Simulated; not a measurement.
# Band gap of CuBiPbS3 (Aikinite) from density functionals to GW, part 2 of 2

Aim: the gap of CuBiPbS3 (Aikinite) at several levels of theory on one structure, with the time that each takes.

Density functionals, hybrids and G0W0, plane waves, PAW. Known limits of the many-body steps: finite bands, screening cutoff and k mesh; no spin-orbit coupling in G0W0; d shells not analysed; screening cutoff under 40 eV in some runs.

So far. Step 5 (HSE06 on the 2×4×2 mesh): Over mesh and listed points the gap is 1.435 eV, from k = (0.000, 0.000, 0.417) to k = (0.000, 0.250, 0.000). The least direct gap found is 1.451 eV, at k = (0.000, 0.000, 0.333). HSE06 against LDA: 1.435 − 0.588 = +0.847 eV. The runs also differ in mesh (2×6×2 and 2×4×2), so how much of this comes from the functional alone is not known.

In doubt: one-shot GW on d or f shells is unsure (steps 7, 8, 9), so the values of those runs are not to be relied on; masses and optical values from hybrid runs of this build are listed as unsure (step 8), which bears on the screening that GW takes from such a start.

**7. G0W0@LDA, 2×4×2 mesh, 1393 empty bands, screening to 110 eV**

G0W0 replaces the xc potential by a self-energy built once from the orbitals of the start. Levels are corrected in the window of bands that the input names, at points of the mesh.

This step: G0W0 on LDA, plane waves, PAW.

Input file input.yaml:

```yaml
crystal:
  lattice:
    - [11.638, 0.0, 0.0]
    - [0.0, 4.039, 0.0]
    - [0.0, 0.0, 11.319]
  atoms:
    - { symbol: Cu, position: [0.2338, 0.25, 0.2085] }
    - { symbol: Cu, position: [0.2662, 0.75, 0.7085] }
    - { symbol: Cu, position: [0.7338, 0.25, 0.2915] }
    - { symbol: Cu, position: [0.7662, 0.75, 0.7915] }
    - { symbol: Bi, position: [0.0189, 0.25, 0.6827] }
    - { symbol: Bi, position: [0.4811, 0.75, 0.1827] }
    - { symbol: Bi, position: [0.5189, 0.25, 0.8173] }
    - { symbol: Bi, position: [0.9811, 0.75, 0.3173] }
    - { symbol: Pb, position: [0.8329, 0.25, 0.0105] }
    - { symbol: Pb, position: [0.6671, 0.75, 0.5105] }
    - { symbol: Pb, position: [0.3329, 0.25, 0.4895] }
    - { symbol: Pb, position: [0.1671, 0.75, 0.9895] }
    - { symbol: S, position: [0.716, 0.25, 0.6986] }
    - { symbol: S, position: [0.784, 0.75, 0.1986] }
    - { symbol: S, position: [0.216, 0.25, 0.8014] }
    - { symbol: S, position: [0.284, 0.75, 0.3014] }
    - { symbol: S, position: [0.0467, 0.25, 0.14] }
    - { symbol: S, position: [0.4533, 0.75, 0.64] }
    - { symbol: S, position: [0.5467, 0.25, 0.36] }
    - { symbol: S, position: [0.9533, 0.75, 0.86] }
    - { symbol: S, position: [0.3775, 0.25, 0.0559] }
    - { symbol: S, position: [0.1225, 0.75, 0.5559] }
    - { symbol: S, position: [0.8775, 0.25, 0.4441] }
    - { symbol: S, position: [0.6225, 0.75, 0.9441] }
kpoints:
  mp_grid: { grid: [2, 4, 2] }
hamiltonian:
  xc: lda
scf:
  occupations: { method: fixed }
gw:
  n_empty_bands: 1393
  ecut_chi: 110.0
  qp_bands: [v2, c2]
  qp_kpoints: band_edges
  screening: { model: contour_deformation }
```

The run is started by

```console
$ dft run input.yaml --threads 32 --pin off --max-ram 129024MiB --backend cuda --events-out ev --progress --plain --runs-dir out --devices 1 --max-vram 157GiB  # rebuilt from the run's record
```

Numbers of over 12 decimals in the logs are rounded to 6 here.

The log of the run:

```text
GPUs: using 1 of 1 available (devices: 1).
[...]
GPU FFT provider: cuFFT
GPU libraries: cuBLAS 13.8.1, cuFFT 12.4.0, cuSOLVER 12.3.2
[...]
Crystal: 24 atoms, lattice volume = 532.060 Å³
Basis set: ecut = 420 eV, 10407 PW (Γ)
Bands: 159, of which v1, the nominal top of the filled ones, is band 132 counted from 1 (131 counted from 0)
Symmetry: 8 space group operations
[...]
k-points: 12 of 16
[...]
1   134      9.7092   -10.6117    -3.0826   -13.9893  0.7687    10.0059    10.0043  root
[...]
11   131      8.2481   -30.6413     4.8482   -25.7443  0.6758     8.1992     8.1994  root
    11   132      8.2481   -30.6413     4.8482   -25.7443  0.6758     8.1992     8.1994  root
    11   133     10.5297   -10.4361    -3.4236   -14.1856  0.7610    10.8580    10.8556  root
    11   134     10.5297   -10.4361    -3.4236   -14.1856  0.7610    10.8580    10.8556  root
[key lines of the parts left out:]
SCF converged after 9 iterations
Free energy (F): -131419.119090 eV
Fermi energy:    9.023047 eV
```

The job ended after 94 s (1 × NVIDIA GB200 with 32 threads of Arm Neoverse V2, shared host; peak memory 8.9 GiB; 4.7 min of CPU time).

This step gave:

- bands summed: 1525
- RPA ε∞ on this mesh (eigenvalues): 16.67, 17.48, 17.88
- plane waves in the screening matrix: 1403
- G0W0 gap over the corrected points: 0.9439 eV
- k of the valence top: 0, 0, -0.5
- k of the conduction bottom: 0, 0.25, 0
- starting gap on the mesh: 0.5953 eV
- Z at the valence top: 0.7022
- Z at the conduction bottom: 0.7715
- least direct G0W0 gap over the corrected points: 1.027 eV

Over 10 of 12 irreducible mesh points the G0W0 gap is 0.944 eV, from k = (0.000, 0.000, -0.500) to k = (0.000, 0.250, 0.000). The LDA gap of this run on the mesh is 0.595 eV. The two states that bound the G0W0 gap lie that far apart at the start, so the correction of the gap is 0.944 − 0.595 = +0.349 eV.

**8. G0W0@HSE06, 2×4×2 mesh, 647 empty bands, screening to 66 eV**

This step: G0W0 on HSE06, plane waves, PAW.

input.yaml, as its differences from that of step 7:

```diff
@@ -33,3 +33,3 @@
 hamiltonian:
-  xc: lda
+  xc: hse06
 scf:
@@ -37,4 +37,4 @@
 gw:
-  n_empty_bands: 1393
-  ecut_chi: 110.0
+  n_empty_bands: 647
+  ecut_chi: 66
   qp_bands: [v2, c2]
```

The log of the run:

```text
GPUs: using 1 of 1 available (devices: 1).
[...]
Crystal: 24 atoms, lattice volume = 532.060 Å³
Basis set: ecut = 420 eV, 10407 PW (Γ)
Bands: 159, of which v1, the nominal top of the filled ones, is band 132 counted from 1 (131 counted from 0)
Symmetry: 8 space group operations
[...]
k-points: 12 of 16
[...]
1   132      8.7223   -26.9680     3.4243   -23.9661  0.7521     9.1422     9.1447  root
     1   133     10.2420    -9.4967    -3.0249   -12.7193  0.8033    10.4400    10.4396  root
     1   134     10.2420    -9.4967    -3.0249   -12.7193  0.8033    10.4400    10.4396  root
[...]
11   131      7.8221   -27.2761     3.7960   -23.9127  0.7405     8.2515     8.2547  root
    11   132      7.8221   -27.2761     3.7960   -23.9127  0.7405     8.2515     8.2547  root
    11   133     11.1149    -9.7249    -3.1770   -13.1163  0.7966    11.3299    11.3294  root
    11   134     11.1149    -9.7249    -3.1770   -13.1163  0.7966    11.3299    11.3294  root
```

It took 2.1 min on 1 × NVIDIA GB200 with 32 threads; peak memory 6.5 GiB; 8.3 min of CPU time.

This step gave:

```yaml
bands_summed: 779
rpa_eps_infinity_on_this_mesh_eigenvalues: 9.494, 10.57, 10.86
plane_waves_in_the_screening_matrix: 649
g0w0_gap_over_the_corrected_points: 1.195 eV
k_of_the_valence_top: 0, 0, -0.5
k_of_the_conduction_bottom: 0, 0.25, 0
starting_gap_on_the_mesh: 1.436 eV
z_at_the_valence_top: 0.7521
z_at_the_conduction_bottom: 0.8042
least_direct_g0w0_gap_over_the_corrected_points: 1.295 eV
```

Over 11 of 12 irreducible mesh points the G0W0 gap is 1.195 eV, from k = (0.000, 0.000, -0.500) to k = (0.000, 0.250, 0.000). The HSE06 gap of this run on the mesh is 1.436 eV. The two states that bound the G0W0 gap lie that far apart at the start, so the correction of the gap is 1.195 − 1.436 = −0.241 eV. G0W0@HSE06 against G0W0@LDA with 779 bands (a further run, in the table below): 1.195 − 1.073 = +0.122 eV, with the same mesh, files and cutoffs, and both edges at the same k points.

**9. G0W0@r2SCAN, 2×4×2 mesh, 647 empty bands, screening to 66 eV**

This step: G0W0 on r2SCAN, plane waves, PAW.

input.yaml, as its differences from that of step 8:

```diff
@@ -33,3 +33,3 @@
 hamiltonian:
-  xc: hse06
+  xc: r2scan
 scf:
```

The log of the run:

```text
GPUs: using 1 of 1 available (devices: 1).
[...]
Crystal: 24 atoms, lattice volume = 532.060 Å³
Basis set: ecut = 500 eV, 13537 PW (Γ), exchange–correlation on 360×120×360 points (64 copies of the dense FFT grid, shifted against one another)
Bands: 159, of which v1, the nominal top of the filled ones, is band 132 counted from 1 (131 counted from 0)
Symmetry: 8 space group operations
[...]
k-points: 12 of 16
[...]
1   133     10.2240   -10.1164    -2.9228   -13.2513  0.7850    10.4368    10.4362  root
     1   134     10.2240   -10.1164    -2.9228   -13.2513  0.7850    10.4368    10.4362  root
[...]
11   131      8.4939   -32.9650     5.3701   -27.5775  0.6815     8.4764     8.4764  root
    11   132      8.4939   -32.9650     5.3701   -27.5775  0.6815     8.4764     8.4764  root
    11   133     11.0509   -10.0947    -3.1574   -13.5108  0.7783    11.3107    11.3095  root
    11   134     11.0509   -10.0947    -3.1574   -13.5108  0.7783    11.3107    11.3095  root
[key lines of the parts left out:]
SCF converged after 9 iterations
```

Elapsed: 41 s, on 1 × NVIDIA GB200 with 32 threads; peak memory 7.8 GiB; 2.1 min of CPU time.

This step gave:

```
bands summed                                    : 779
RPA ε∞ on this mesh (eigenvalues)               : 12.09, 13.21, 13.52
plane waves in the screening matrix             : 649
G0W0 gap over the corrected points              : 1.046 eV
k of the valence top                            : 0, 0, -0.5
k of the conduction bottom                      : 0, 0.25, 0
starting gap on the mesh                        : 0.8586 eV
Z at the valence top                            : 0.7114
Z at the conduction bottom                      : 0.7859
least direct G0W0 gap over the corrected points : 1.151 eV
```

Over 10 of 12 irreducible mesh points the G0W0 gap is 1.046 eV, from k = (0.000, 0.000, -0.500) to k = (0.000, 0.250, 0.000). The r2SCAN gap of this run on the mesh is 0.859 eV. The two states that bound the G0W0 gap lie that far apart at the start, so the correction of the gap is 1.046 − 0.859 = +0.187 eV. G0W0@r2SCAN against G0W0@HSE06 with 779 bands: 1.046 − 1.195 = −0.149 eV. The runs also differ in plane-wave cutoff (420 eV and 500 eV), so how much of this comes from the start alone is not known. The program's warnings for this run: eigensolver not converged.

**10. All levels together**

Each gap is the least one over the points named; times are wall times on shared hosts, not benchmarks. A G0W0 time includes the run's own self-consistent start. Runs with listed points see these and the mesh alone, so an edge that moves elsewhere is missed. Rows marked * are further runs, not shown as steps, whose inputs differ from the G0W0 step on the same start in the columns given; solver thresholds can differ too.

```tsv
level	mesh	files, cutoff	bands summed, screening	points	gap (eV)	valence top	conduction bottom	least direct gap (eV)	time
LDA	2×6×2	soft_2 PAW, 420 eV	-	mesh and path	0.588	(0.000, 0.000, 0.417)	(0.000, 0.250, 0.000)	0.619	2.7 s
LDA+SOC	2×6×2	soft_2 PAW, 420 eV	-	mesh and listed points	0.362	(0.000, 0.000, 0.417)	(0.000, 0.000, 0.333)	0.373	4.4 s
r2SCAN	2×6×2	soft_2 PAW, 500 eV	-	mesh and listed points	0.857	(0.000, 0.000, 0.417)	(0.000, 0.250, 0.000)	0.909	2.5 s
HSE06	2×4×2	soft_2 PAW, 420 eV	-	mesh and listed points	1.435	(0.000, 0.000, 0.417)	(0.000, 0.250, 0.000)	1.451	29 s
PBE0	2×4×2	soft_2 PAW, 420 eV	-	mesh and listed points	2.072	(0.000, 0.000, 0.417)	(0.000, 0.000, 0.333)	2.084	29 s
G0W0@LDA*	2×4×2	soft_2 PAW, 420 eV	361, 33 eV	10 of 12 irreducible mesh points	1.449	(0.000, 0.000, -0.500)	(0.000, 0.250, 0.000)	1.557	23 s
G0W0@LDA*	2×4×2	soft_2 PAW, 420 eV	779, 66 eV	10 of 12 irreducible mesh points	1.073	(0.000, 0.000, -0.500)	(0.000, 0.250, 0.000)	1.168	37 s
G0W0@LDA	2×4×2	soft_2 PAW, 420 eV	1525, 110 eV	10 of 12 irreducible mesh points	0.944	(0.000, 0.000, -0.500)	(0.000, 0.250, 0.000)	1.027	94 s
G0W0@HSE06	2×4×2	soft_2 PAW, 420 eV	779, 66 eV	11 of 12 irreducible mesh points	1.195	(0.000, 0.000, -0.500)	(0.000, 0.250, 0.000)	1.295	2.1 min
G0W0@r2SCAN	2×4×2	soft_2 PAW, 500 eV	779, 66 eV	10 of 12 irreducible mesh points	1.046	(0.000, 0.000, -0.500)	(0.000, 0.250, 0.000)	1.151	41 s
```

**11. Summary of results**

| Item | Value |
| --- | --- |
| LDA, over mesh and path | 0.588 eV |
| LDA+SOC, over mesh and listed points | 0.362 eV |
| r2SCAN, over mesh and listed points | 0.857 eV |
| HSE06, over mesh and listed points | 1.435 eV |
| PBE0, over mesh and listed points | 2.072 eV |
| G0W0@LDA (1525 bands, 2×4×2), over 10 of 12 irreducible mesh points | 0.944 eV |
| G0W0@HSE06, over 11 of 12 irreducible mesh points | 1.195 eV |
| G0W0@r2SCAN, over 10 of 12 irreducible mesh points | 1.046 eV |
| known limits | finite bands, screening cutoff and k mesh; no spin-orbit coupling in G0W0; d shells not analysed; screening cutoff under 40 eV in some runs |

In words: The rows run from 0.362 eV (LDA+SOC) to 2.072 eV (PBE0). They differ in mesh, plane-wave cutoff, bands and screening cutoff of G0W0 and the points over which the gap was sought as well as in level, so only pairs that share these are like for like. G0W0@HSE06 against G0W0@LDA with 779 bands: 1.195 − 1.073 = +0.122 eV, with the same mesh, files and cutoffs, and both edges at the same k points. G0W0@LDA (1525 bands, 2×4×2) moves the gap of its own start on the mesh by 0.944 − 0.595 = +0.349 eV, between the same two levels. Over mesh and path, LDA puts the valence top at k = (0.000, 0.000, 0.417), where no G0W0 correction was computed. The G0W0 gap over the whole zone is therefore not known from this run; at its settings it can only be equal to or under the 0.944 eV found, and no correction is carried over from another point. For the start itself the gap is 0.588 eV over mesh and path and 0.595 eV on the mesh of the G0W0 run, in runs that differ in mesh (2×6×2 and 2×4×2). G0W0@HSE06 moves the gap of its own start on the mesh by 1.195 − 1.436 = −0.241 eV, between the same two levels. Over mesh and listed points, HSE06 puts the valence top at k = (0.000, 0.000, 0.417), where no G0W0 correction was computed. The G0W0 gap over the whole zone is therefore not known from this run; at its settings it can only be equal to or under the 1.195 eV found, and no correction is carried over from another point. For the start itself the gap is 1.435 eV over mesh and listed points and 1.436 eV on the mesh of the G0W0 run. G0W0@r2SCAN moves the gap of its own start on the mesh by 1.046 − 0.859 = +0.187 eV, between the same two levels. Over mesh and listed points, r2SCAN puts the valence top at k = (0.000, 0.000, 0.417), where no G0W0 correction was computed. The G0W0 gap over the whole zone is therefore not known from this run; at its settings it can only be equal to or under the 1.046 eV found, and no correction is carried over from another point. For the start itself the gap is 0.857 eV over mesh and listed points and 0.859 eV on the mesh of the G0W0 run, in runs that differ in mesh (2×6×2 and 2×4×2). What spin-orbit coupling does to the G0W0 levels was not computed, so no sum with the G0W0 gap is formed. For G0W0@LDA: from 361 bands and 33 eV to 1525 bands and 110 eV the gap moves by 0.944 − 1.449 = −0.505 eV (rung by rung 1.449, 1.073, 0.944 eV); bands and screening cutoff rise together, so their parts are not told apart. A line in one over the bands through the two highest rungs gives 0.944 + (0.944 − 1.073) × 779 / (1525 − 779) = 0.809 eV, and through the pair below 1.073 + (1.073 − 1.449) × 361 / (779 − 361) = 0.748 eV. The two differ by 0.061 eV, not under the 0.030 eV asked, so the law does not hold well over these rungs and the limit is not known. The other G0W0 rows are shown at one basis each (779 bands), so their distance from the limit is not known here. For G0W0@r2SCAN: the program's warnings for this run: eigensolver not converged. The G0W0 runs are scalar-relativistic. One-shot GW is known to converge slowly in bands for compounds with shallow d shells. The cell holds Cu; the filling of the d shell and its place against the gap were not analysed here. No pair of G0W0 runs that differ in the mesh alone is shown (2×4×2 is a supercell whose nearest images lie 16 Å apart), so the error from the mesh is not known here. G0W0@LDA runs of this series with other atomic data on the same mesh, not shown as steps, give 1.069 eV (hard PAW, 700 eV, 811 bands, screening to 66 eV; the table's row with the same empty bands and screening cutoff has 1.073 eV); where bands and cutoffs differ too, the part of the files is not isolated. A screening cutoff under 40 eV is crude: G0W0@LDA with 361 bands at 33 eV.

[Paths, hosts, dates, memory and timing lines, banners, echoed tables and standing remarks are left out of the program output.]

[Logs are printed without paths, hosts, clocks, repeated set-up lines and the standing remarks that a program may print on its own settings, such as how far it seeks lower states.]

[Runs of the session that timed out or met a known fault of the program may be left out.]

[Cells called generated may have been cut or substituted from an entry of the Crystallography Open Database or the Materials Project.]

[Hosts, paths, dates, database ids (printed as entryN), source tags and the programs' standing remarks are cut or masked in the printed files.]

[Where an RPA ε∞ is given, it is that of the G0W0 mesh and is not shown converged in it. Names of k-points follow the symmetry that the program found, which can be lower than the space group named. Band edges on a path are those of the sampled points; other points can move an edge, and change direct to indirect where valleys lie close.]

[Hybrid gaps are those of their k-mesh and are not shown converged in it.]
